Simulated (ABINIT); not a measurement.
Two runs on MgO (Fm-3m).

Symmetry: Fm-3m, No. 225, cubic system. The conventional cell has a = 4.194 Å, b = 4.194 Å, c = 4.194 Å, α = 90.00°, β = 90.00°, γ = 90.00°. Mg has 6 O at 2.10 Å nearest. Nearest to O lie 6 Mg at 2.10 Å. Farther neighbours and most contacts between anions are not listed.

```xyz
2
Lattice="0.0000 2.0970 2.0970 2.0970 0.0000 2.0970 2.0970 2.0970 0.0000" Properties=species:S:1:pos:R:3 pbc="T T T"
Mg    0.0000    0.0000    0.0000
O     2.0970    2.0970    2.0970
```

The cell and positions are those that the Materials Project relaxed with its own functionals (PBE, PBE+U or r2SCAN), kept fixed.

The first (ABINIT, G0W0 on PBE, norm-conserving files, 4×4×4 mesh, 21 bands, screening to 108.8 eV, Godby-Needs plasmon pole) moved the gap on the mesh from 4.89 eV to 7.08 eV.

**Question.** What gap does the second give (ABINIT, QSGW on PBE, norm-conserving files, 4×4×4 mesh, 21 bands, screening to 108.8 eV, Godby-Needs plasmon pole, carried to self-consistency)?

8.56 eV, that is +1.48 eV from the first. Updating levels and orbitals weakens the screening, and without vertex terms the gap overshoots.

The 4×4×4 mesh is coarse for this cell, which bears on the long-range parts of exchange and screening.

In the updated screening the q = 0 part is built from Kohn-Sham bands under a rigid shift, the other q from the quasiparticle levels.

Measured cost of this study's runs, whether or not they are used above (ABINIT, PBE, MgO, 2 atoms, cutoff 38 Ha), all on 4 MPI ranks of AMD EPYC 7571, shared host:

| run | k-mesh | bands | screening cutoff | frequencies | runs | wall time |
| --- | --- | --- | --- | --- | --- | --- |
| SCF | 8×8×8 | – | – | – | 1 | 9.4 s |
| states at fixed density | 4×4×4 | 25 | – | – | 1 | 4.7 s |
| screening | 4×4×4 | 21 | 4 Ha | plasmon pole | 1 | 7.1 s |
| G0W0 self-energy | 4×4×4 | 21 | 4 Ha | plasmon pole | 1 | 4.4 s |
| QSGW self-energy, one cycle | 4×4×4 | 21 | 4 Ha | plasmon pole | 9 | 42 to 56 s each |
| screening, one cycle | 4×4×4 | 21 | 4 Ha | plasmon pole | 16 | 4.1 to 8 s each |

Each time is that of one step. Some steps read the files of earlier runs, which need not all be listed here.

[Paths, hosts, dates, memory and timing lines, banners, echoed tables and standing remarks are left out of the program output.]

[Logs are printed without paths, hosts, clocks, repeated set-up lines and the standing remarks that a program may print on its own settings, such as how far it seeks lower states.]

[Runs of the session that timed out or met a known fault of the program may be left out.]

[Hosts, paths, dates, database ids (printed as entryN), source tags and the programs' standing remarks are cut or masked in the printed files.]

[G0W0 gaps are taken among the corrected bands and points alone; a level outside them can change the order at an edge.]

[Where the unnamed code stands beside ABINIT at settings called matched, ABINIT's density can come from a denser mesh and the files from another edition; pairs whose starting gaps differed by over 0.03 eV were left out, so agreement reads better than it is.]
